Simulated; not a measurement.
**NiO2 (P-3m1): the cell at rest**

Aim: bring NiO2 (P-3m1) to small forces and stress, as phonons need.

Program: an electronic-structure code. Level of theory: DFT PBEsol, scalar-relativistic, plane waves, PAW. Results are calculated unless marked as measured.

**1. The starting structure**

It takes space group P-3m1 (No. 164, trigonal). The conventional cell has a = 2.799 Å, b = 2.799 Å, c = 4.618 Å, α = 90.00°, β = 90.00°, γ = 120.00°. Ni has 6 O at 1.88 Å nearest. O has 3 Ni at 1.88 Å nearest. Farther neighbours and most contacts between anions are not listed.

**2. A coarse first look**

First a cheap look: the gap decides the mesh and the occupations, the pressure tells how far the cell has to move.

input.yaml reads:

```yaml
crystal:
  lattice:
    - [2.798781865, 0.0, 0.0]
    - [-1.3993909325, 2.4238161948, 0.0]
    - [0.0, 0.0, 4.618273]
  atoms:
    - { symbol: Ni, position: [0.0, 0.0, 0.5] }
    - { symbol: O, position: [0.66666667, 0.33333333, 0.706039] }
    - { symbol: O, position: [0.33333333, 0.66666667, 0.293961] }
kpoints:
  mp_grid: { grid: [9, 9, 4] }
hamiltonian:
  xc: pbesol
scf:
  occupations: { method: gaussian, width: 0.1 }
output:
  forces: true
  stress: true
  eigenvalues: true
```

The run is started by

```bash
> dft run input.yaml --threads 4 --pin off --max-ram 7168MiB --backend cpu --events-out ev --progress --plain --runs-dir out
```

Numbers of over 12 decimals in the logs are rounded to 6 here.

Output:

```text
Engine: dft, aarch64-unknown-linux-gnu
Pseudopotentials: kind: paw
Pseudopotential: Ni, paw, valence charge 18, recommended cutoff 420 eV (normal), Ni.paw
Pseudopotential: O, paw, valence charge 6, recommended cutoff 420 eV (normal), O.paw
Functional definition: PBEsol
  exchange = pbesol_x
  correlation = pbesol_c
Crystal: 3 atoms, lattice volume = 31.329 Å³
[...]
P = ⅓ Tr σ = -4.5869 GPa (-45.869 kbar)
--- Band table (eV; the first three rows and the last of 43) ---
  k-point 0: bands = [... 11 lower, 6.1270, 6.1270, 6.4522, 6.8043, 9.3979, 9.3979, 14.7571, 18.1256]
  k-point 1: bands = [... 11 lower, 5.7511, 6.1085, 6.1085, 7.0339, 9.4182, 9.4182, 15.4667, 17.9191]
  k-point 2: bands = [... 11 lower, 5.1463, 6.0889, 6.0889, 7.1087, 9.4385, 9.4385, 16.8518, 17.0008]
  k-point 42: bands = [... 11 lower, 4.1826, 5.4431, 6.3931, 6.3931, 8.8079, 8.8079, 20.7250, 21.8365]
[key lines of the parts left out:]
SCF converged after 7 iterations
Free energy (F): -6923.824900 eV
Fermi energy:    7.728332 eV
```

Run time: 1.1 s. Hardware: 4 threads of Arm Neoverse N1, shared host; peak memory 0.3 GiB; 3.4 s of CPU time.

This run has no spin polarisation, although Ni can carry a moment.

A gap read on the k-mesh alone can miss the band edges.

Numbers from this step:

* pressure: -4.587 GPa
* gap on the k-mesh: 1.013 eV
* volume per atom: 10.44 Å³
* direct gap on mesh: 1.171 eV

The coarse mesh shows a gap of 1.01 eV and a pressure of -4.6 GPa.

**3. Bringing the structure to rest**

The cell and atoms are relaxed, since residual forces and stress would shift the frequencies.

input.yaml, the sections that differ from step 2:

```yaml
kpoints:
  mp_grid: { grid: [12, 12, 6] }
scf:
  occupations: { method: gaussian, width: 0.02 }
output:
  forces: true
  stress: true
  eigenvalues: true
  write_density: true
  write_potential: true
  elf: true
  volumetric_format: npy
relax:
  adjacent_minimum: "off"
  f_tol: 0.005
  max_steps: 80
  cell: { stress_tol: 0.05 }
# crystal, hamiltonian: as in step 2
```

Output:

```text
[...]
Crystal: 3 atoms, lattice volume = 31.329 Å³
Basis set: ecut = 420 eV, 603 PW (Γ), exchange–correlation on 40×40×64 points (8 copies of the dense FFT grid, shifted against one another)
Bands: 19, of which v1, the nominal top of the filled ones, is band 15 counted from 1 (14 counted from 0)
Symmetry: 12 space group operations
[...]
k-points: 100 of 864
[...]
SCF iter   1: F=—  HF=-6923.840101 eV  |F-HF|=—  |Δ(HF+E_count)|=         —  Δρ=1.52e-2  dr2=4.25e-2  ethr=1.77e-3  ⟨swp⟩=5.7  Hψ=8473  notcnv=0
[...]
SCF iter   7: F=-6923.825030 eV  HF=-6923.825030 eV  |F-HF|=1.03e-8  |Δ(HF+E_count)|=   1.09e-7  Δρ=7.25e-6  dr2=7.71e-9  ethr=2.58e-10  ⟨swp⟩=6.1  Hψ=12492  notcnv=0
SCF 1 converged in 7 iterations: F = -6923.825030 eV  dr2 = 7.71e-9
[...]
relax step   1: F+E_penalty+E_count = -6923.82502974 eV  Δ(F+E_penalty+E_count) = +0.000e0 eV  max|allowed force component| = 4.749e-1 eV/Å  Δτ_max = 0.0000 Å  P = -4.589 GPa  Ω = 31.329 Å³  (7 SCF iters, dr2 threshold 1.00e-7 eV, accepted)
Crystal: 3 atoms, lattice volume = 31.490 Å³
Basis set: ecut = 420 eV, 627 PW (Γ), exchange–correlation on 40×40×64 points (8 copies of the dense FFT grid, shifted against one another)
[...]
iter 1 solved again at ethr=4.87e-5 eV; its pass at ethr=3.10e-3 eV (dr2=1.46e-2 eV) is discarded
[...]
SCF iter   6: F=-6923.834086 eV  HF=-6923.834086 eV  |F-HF|=5.89e-9  |Δ(HF+E_count)|=   1.43e-7  Δρ=1.41e-5  dr2=2.93e-8  ethr=1.00e-9  ⟨swp⟩=10.5  Hψ=15013  notcnv=0
SCF 2 converged in 6 iterations: F = -6923.834086 eV  dr2 = 2.93e-8
relax step   2: F+E_penalty+E_count = -6923.83408561 eV  Δ(F+E_penalty+E_count) = -9.056e-3 eV  max|allowed force component| = 2.579e-1 eV/Å  Δτ_max = 0.0175 Å  P = -2.718 GPa  Ω = 31.490 Å³  energy of the carried Pulay correction = -9.466e-4 eV  (6 SCF iters, dr2 threshold 3.00e-7 eV, accepted)
Crystal: 3 atoms, lattice volume = 31.631 Å³
Basis set: ecut = 420 eV, 615 PW (Γ), exchange–correlation on 40×40×64 points (8 copies of the dense FFT grid, shifted against one another)
[...]
SCF iter   6: F=-6923.837745 eV  HF=-6923.837745 eV  |F-HF|=2.37e-8  |Δ(HF+E_count)|=   1.93e-7  Δρ=2.04e-5  dr2=6.67e-8  ethr=1.00e-9  ⟨swp⟩=11.5  Hψ=15789  notcnv=0
SCF 3 converged in 6 iterations: F = -6923.837745 eV  dr2 = 6.67e-8
  Residual-converged pass: ⟨swp⟩=1.0  Hψ=2302  notcnv=0  max |occ|·‖R‖ = 7.1e-9 eV (tolerance 1.0e-8 eV)  dr2=6.67e-8  dr2_onsite=1.45e-8  max |Δocc| = 1.1e-273
relax step   3: F+E_penalty+E_count = -6923.83774456 eV  Δ(F+E_penalty+E_count) = -3.659e-3 eV  max|allowed force component| = 2.937e-2 eV/Å  Δτ_max = 0.0210 Å  P = +0.179 GPa  Ω = 31.631 Å³  energy of the carried Pulay correction = -1.765e-3 eV  (6 SCF iters, dr2 threshold 3.00e-7 eV, accepted)
[... from here on, the SCF cycles and remarks between the steps are left out ...]
relax step   4: F+E_penalty+E_count = -6923.83833168 eV  Δ(F+E_penalty+E_count) = -5.871e-4 eV  max|allowed force component| = 3.461e-3 eV/Å  Δτ_max = 0.0042 Å  P = -0.023 GPa  Ω = 31.542 Å³  energy of the carried Pulay correction = -1.248e-3 eV  (5 SCF iters, dr2 threshold 8.07e-8 eV, accepted)
relax step   5: F+E_penalty+E_count = -6923.83993451 eV  Δ(F+E_penalty+E_count) = -1.603e-3 eV  max|allowed force component| = 3.232e-3 eV/Å  Δτ_max = 0.0000 Å  P = +0.072 GPa  Ω = 31.542 Å³  stress off target by 2.60e-1 GPa  SCF on the basis re-selected at this cell (its energy is not comparable with the rows above)  (7 SCF iters)
relax step   6: F+E_penalty+E_count = -6923.83888127 eV  Δ(F+E_penalty+E_count) = +1.053e-3 eV  max|allowed force component| = 9.880e-3 eV/Å  Δτ_max = 0.0070 Å  P = +0.106 GPa  Ω = 31.762 Å³  energy of the carried Pulay correction = -1.352e-3 eV  (6 SCF iters, dr2 threshold 1.69e-7 eV, accepted)
relax step   7: F+E_penalty+E_count = -6923.83802665 eV  Δ(F+E_penalty+E_count) = +8.546e-4 eV  max|allowed force component| = 1.147e-3 eV/Å  Δτ_max = 0.0037 Å  P = +0.005 GPa  Ω = 31.912 Å³  energy of the carried Pulay correction = -2.303e-3 eV  (5 SCF iters, dr2 threshold 1.40e-7 eV, accepted)
relax step   8: F+E_penalty+E_count = -6923.83766942 eV  Δ(F+E_penalty+E_count) = +3.572e-4 eV  max|allowed force component| = 3.748e-4 eV/Å  Δτ_max = 0.0016 Å  P = -0.000 GPa  Ω = 31.968 Å³  energy of the carried Pulay correction = -2.667e-3 eV  (7 SCF iters, accepted)
relax step   9: F+E_penalty+E_count = -6923.84067047 eV  Δ(F+E_penalty+E_count) = -3.001e-3 eV  max|allowed force component| = 2.782e-4 eV/Å  Δτ_max = 0.0000 Å  P = +0.051 GPa  Ω = 31.968 Å³  stress off target by 1.75e-1 GPa  SCF on the basis re-selected at this cell (its energy is not comparable with the rows above)  (7 SCF iters)
relax step  10: F+E_penalty+E_count = -6923.83930346 eV  Δ(F+E_penalty+E_count) = +1.367e-3 eV  max|allowed force component| = 1.900e-3 eV/Å  Δτ_max = 0.0073 Å  P = +0.038 GPa  Ω = 32.223 Å³  energy of the carried Pulay correction = -1.544e-3 eV  (6 SCF iters, dr2 threshold 7.67e-8 eV, accepted)
relax step  11: F+E_penalty+E_count = -6923.83886729 eV  Δ(F+E_penalty+E_count) = +4.362e-4 eV  max|allowed force component| = 5.236e-5 eV/Å  Δτ_max = 0.0018 Å  P = -0.004 GPa  Ω = 32.294 Å³  energy of the carried Pulay correction = -1.988e-3 eV  (5 SCF iters, dr2 threshold 7.33e-9 eV, accepted)
relax step  12: F+E_penalty+E_count = -6923.84096676 eV  Δ(F+E_penalty+E_count) = -2.099e-3 eV  max|allowed force component| = 1.516e-4 eV/Å  Δτ_max = 0.0000 Å  P = +0.019 GPa  Ω = 32.294 Å³  stress off target by 1.13e-1 GPa  SCF on the basis re-selected at this cell (its energy is not comparable with the rows above)  (7 SCF iters)
relax step  13: F+E_penalty+E_count = -6923.83985042 eV  Δ(F+E_penalty+E_count) = +1.116e-3 eV  max|allowed force component| = 9.805e-4 eV/Å  Δτ_max = 0.0056 Å  P = +0.001 GPa  Ω = 32.496 Å³  energy of the carried Pulay correction = -1.201e-3 eV  (6 SCF iters, dr2 threshold 3.21e-8 eV, accepted)
relax step  14: F+E_penalty+E_count = -6923.84104268 eV  Δ(F+E_penalty+E_count) = -1.192e-3 eV  max|allowed force component| = 9.859e-4 eV/Å  Δτ_max = 0.0000 Å  P = +0.013 GPa  Ω = 32.496 Å³  stress off target by 8.53e-2 GPa  SCF on the basis re-selected at this cell (its energy is not comparable with the rows above)  (7 SCF iters)
relax step  15: F+E_penalty+E_count = -6923.84018524 eV  Δ(F+E_penalty+E_count) = +8.574e-4 eV  max|allowed force component| = 1.559e-3 eV/Å  Δτ_max = 0.0042 Å  P = +0.009 GPa  Ω = 32.648 Å³  energy of the carried Pulay correction = -8.978e-4 eV  (6 SCF iters, dr2 threshold 1.82e-8 eV, accepted)
relax step  16: F+E_penalty+E_count = -6923.84111747 eV  Δ(F+E_penalty+E_count) = -9.322e-4 eV  max|allowed force component| = 1.583e-3 eV/Å  Δτ_max = 0.0000 Å  P = +0.018 GPa  Ω = 32.648 Å³  stress off target by 6.79e-2 GPa  SCF on the basis re-selected at this cell (its energy is not comparable with the rows above)  (7 SCF iters)
relax step  17: F+E_penalty+E_count = -6923.84047902 eV  Δ(F+E_penalty+E_count) = +6.385e-4 eV  max|allowed force component| = 1.085e-3 eV/Å  Δτ_max = 0.0030 Å  P = -0.019 GPa  Ω = 32.761 Å³  energy of the carried Pulay correction = -6.496e-4 eV  (6 SCF iters, dr2 threshold 1.15e-8 eV, accepted)
[...]
SCF iter   6: F=-6923.841128 eV  HF=-6923.841128 eV  |F-HF|=9.09e-13  |Δ(HF+E_count)|=  1.91e-11  Δρ=2.98e-7  dr2=1.28e-11  ethr=1.00e-12  ⟨swp⟩=6.2  Hψ=9260  notcnv=0
SCF 18 converged in 6 iterations: F = -6923.841128 eV  dr2 = 1.28e-11
relax step  18: F+E_penalty+E_count = -6923.84112768 eV  Δ(F+E_penalty+E_count) = -6.487e-4 eV  max|allowed force component| = 1.037e-3 eV/Å  Δτ_max = 0.0000 Å  P = +0.015 GPa  Ω = 32.761 Å³  stress off target by 4.93e-2 GPa  SCF on the basis re-selected at this cell (its energy is not comparable with the rows above)  (6 SCF iters)
[...]
SCF converged after 6 iterations
Free energy (F): -6923.841128 eV
[...]
Internal energy: -6923.841128 eV  (E = F + TS)
E sigma→0 (E₀):  -6923.841128 eV
Fermi energy:    7.065553 eV
[...]
--- Forces (eV/Å), atoms counted from 1 ---
  atom   1  Ni     0.00000000     0.00000000     0.00000000
  atom   2  O      0.00000000    -0.00000000     0.00103691
  atom   3  O      0.00000000     0.00000000    -0.00103691
  max |Σ_I F_I| component: 1.39e-17 eV/Å
--- Stress (GPa, compression-positive) ---
       -0.002544      -0.000000      -0.000000
       -0.000000      -0.002544      -0.000000
        0.000000      -0.000000       0.049270
  P = ⅓ Tr σ = 0.0147 GPa (0.147 kbar)
--- Band table (eV; the first three rows and the last of 100) ---
  k-point 0: bands = [... 11 lower, 5.4252, 5.4252, 5.5470, 6.2309, 8.8589, 8.8589, 14.0689, 17.5477]
  k-point 1: bands = [... 11 lower, 5.2908, 5.4214, 5.4214, 6.3263, 8.8638, 8.8638, 14.3683, 17.4384]
  k-point 2: bands = [... 11 lower, 4.8508, 5.4135, 5.4135, 6.4280, 8.8729, 8.8729, 15.1492, 17.0005]
  k-point 99: bands = [... 11 lower, 3.5522, 4.7264, 5.7543, 5.7543, 8.1635, 8.1635, 20.1289, 21.5062]
--- Relaxed structure (12 steps of the walk, 12 accepted, 6 SCFs on fresh bases) ---
  F+E_penalty+E_count = -6923.84112768 eV   max|allowed force component| = 1.037e-3 eV/Å   (the final SCF, on the basis selected at the relaxed cell)
  cell:  # Å, volume = 32.7609 Å³
    - [2.784526, 0, 0]
    - [-1.392263, 2.411470, 0]
    - [0, 0, 4.878914]
  atoms:
    - { symbol: Ni, position: [0, 0, 0.500000] }
    - { symbol: O, position: [0.666667, 0.333333, 0.691208] }
    - { symbol: O, position: [0.333333, 0.666667, 0.308792] }
```

Elapsed: 64 s, on 4 threads; peak memory 0.39 GiB.

Relaxation path:

```
step  energy less that of the first step (eV)  largest force component (eV/Å)  pressure (GPa)  volume (Å³)
   1                                   0.0000                          0.4749           -4.59        31.33
   2                                  -0.0091                          0.2579           -2.72        31.49
   3                                  -0.0127                          0.0294            0.18        31.63
   4                                  -0.0133                          0.0035           -0.02        31.54
  5*                                  -0.0149                          0.0032            0.07        31.54
   6                                  -0.0139                          0.0099            0.11        31.76
   7                                  -0.0130                          0.0011            0.01        31.91
   8                                  -0.0126                          0.0004            0.00        31.97
  9*                                  -0.0156                          0.0003            0.05        31.97
  10                                  -0.0143                          0.0019            0.04        32.22
  11                                  -0.0138                          0.0001            0.00        32.29
 12*                                  -0.0159                          0.0002            0.02        32.29
  13                                  -0.0148                          0.0010            0.00        32.50
 14*                                  -0.0160                          0.0010            0.01        32.50
  15                                  -0.0152                          0.0016            0.01        32.65
 16*                                  -0.0161                          0.0016            0.02        32.65
  17                                  -0.0154                          0.0011           -0.02        32.76
 18*                                  -0.0161                          0.0010            0.01        32.76
```

Relaxation steps marked * repeat the geometry before them on a plane-wave basis chosen anew for their cell, so energy and pressure can jump there.

The run keeps the 12 symmetry operations that it works with, so distortions that break them were not tested.

```
conventional cell, symmetrised  before  after  change
                         a (Å)   2.799  2.785  -0.5 %
                         b (Å)   2.799  2.785  -0.5 %
                         c (Å)   4.618  4.879  +5.6 %
              volume (Å³/atom)   10.44  10.92  +4.6 %
```

The atoms that moved most (Å, as changes of fractional coordinates times the final cell):

```
atom     dx     dy      dz  length
  O2  0.000  0.000  -0.072   0.072
  O3  0.000  0.000   0.072   0.072
```

The relaxed structure:

```
Ni O
1.0
     2.78453    0.00000    0.00000
    -1.39226    2.41147    0.00000
     0.00000    0.00000    4.87891
Ni O
1 2
Direct
  0.00000 0.00000 0.50000
  0.66667 0.33333 0.69121
  0.33333 0.66667 0.30879
```

This step gave:

- pressure: 0.01473 GPa
- gap on the k-mesh: 1.040 eV
- volume per atom: 10.92 Å³
- direct gap on mesh: 1.276 eV

Valence density in the ac plane at fractional y = 0.333, with atoms of O within 0.2 Å of it. It is the smooth field of the valence electrons, not physical close to the nuclei.

Values in e/Å³, 24 rows by 14 columns, each cell a mean:
```
0.0 0.0 0.0 0.0 0.0 0.0 0.0 0.0 0.1 0.1 0.1 0.0 0.0 0.0
0.0 0.0 0.0 0.0 0.0 0.0 0.1 0.1 0.1 0.1 0.1 0.1 0.1 0.1
0.1 0.0 0.0 0.0 0.0 0.1 0.1 0.2 0.3 0.4 0.4 0.3 0.2 0.1
0.1 0.1 0.0 0.0 0.1 0.1 0.3 0.6 0.9 1.2 1.1 0.8 0.5 0.2
0.2 0.1 0.1 0.1 0.1 0.3 0.6 1.2 2.3 3.1 2.9 1.9 1.0 0.4
0.3 0.2 0.1 0.1 0.2 0.4 1.0 2.3 4.4 5.8 5.5 3.7 1.8 0.7
0.4 0.2 0.2 0.2 0.3 0.5 1.3 3.2 5.7 7.2 6.9 4.9 2.4 1.0
0.5 0.3 0.2 0.3 0.3 0.6 1.3 3.1 5.4 6.7 6.5 4.7 2.4 1.0
0.5 0.4 0.4 0.4 0.4 0.6 1.1 2.3 3.9 5.0 4.7 3.4 1.8 0.9
0.5 0.6 0.7 0.6 0.5 0.5 0.8 1.3 2.1 2.6 2.5 1.8 1.1 0.7
0.6 0.8 1.0 0.9 0.6 0.5 0.5 0.7 0.9 1.1 1.1 0.9 0.6 0.5
0.6 1.0 1.2 1.0 0.7 0.5 0.4 0.4 0.4 0.5 0.5 0.4 0.4 0.4
0.6 0.9 1.1 1.0 0.7 0.5 0.3 0.3 0.2 0.2 0.2 0.2 0.3 0.4
0.5 0.8 0.9 0.9 0.7 0.5 0.3 0.2 0.2 0.1 0.1 0.2 0.2 0.3
0.5 0.7 0.9 0.9 0.7 0.5 0.3 0.2 0.1 0.1 0.1 0.1 0.2 0.3
0.5 0.7 0.9 0.9 0.7 0.4 0.3 0.1 0.1 0.1 0.1 0.1 0.2 0.3
0.4 0.6 0.8 0.8 0.6 0.4 0.2 0.1 0.1 0.1 0.1 0.1 0.1 0.2
0.3 0.5 0.6 0.6 0.4 0.3 0.2 0.1 0.1 0.0 0.0 0.1 0.1 0.2
0.2 0.3 0.4 0.4 0.3 0.2 0.1 0.1 0.0 0.0 0.0 0.0 0.1 0.1
0.1 0.2 0.2 0.2 0.2 0.1 0.1 0.0 0.0 0.0 0.0 0.0 0.0 0.1
0.1 0.1 0.1 0.1 0.1 0.1 0.0 0.0 0.0 0.0 0.0 0.0 0.0 0.0
0.0 0.0 0.0 0.0 0.0 0.0 0.0 0.0 0.0 0.0 0.0 0.0 0.0 0.0
0.0 0.0 0.0 0.0 0.0 0.0 0.0 0.0 0.0 0.0 0.0 0.0 0.0 0.0
0.0 0.0 0.0 0.0 0.0 0.0 0.0 0.0 0.0 0.0 0.0 0.0 0.0 0.0
```
Columns run along a (2.8 Å), rows up along c (4.9 Å). Atoms in or near the plane, at fractional coordinates: O at (0.67, 0.69).

ELF in the ac plane at fractional y = 0.333, with atoms of O within 0.2 Å of it. It is the smooth field of the valence electrons, not physical close to the nuclei.

Ten even steps from '0' (0.00) to '9' (0.88):
```
00000001233210
00000125677642
10000257899874
30001479999986
41002589999997
51002689989998
52012689756898
51112688634798
31111588756897
21111378888885
11221147888763
12221113566431
11221111222211
12222111111111
23333210000011
35655321000012
56776421000013
56776421000013
56776420000012
45665320000002
34554210000001
13332100000000
01111000000000
00000000000000
00000000000000
```
Columns run along a (2.8 Å), rows up along c (4.9 Å). Atoms in or near the plane, at fractional coordinates: O at (0.67, 0.69).

(Continued in part 2 of 2.)

[Logs are printed without paths, hosts, clocks, repeated set-up lines and the standing remarks that a program may print on its own settings, such as how far it seeks lower states.]

[Hosts, paths, dates, database ids (printed as entryN), source tags and the programs' standing remarks are cut or masked in the printed files.]
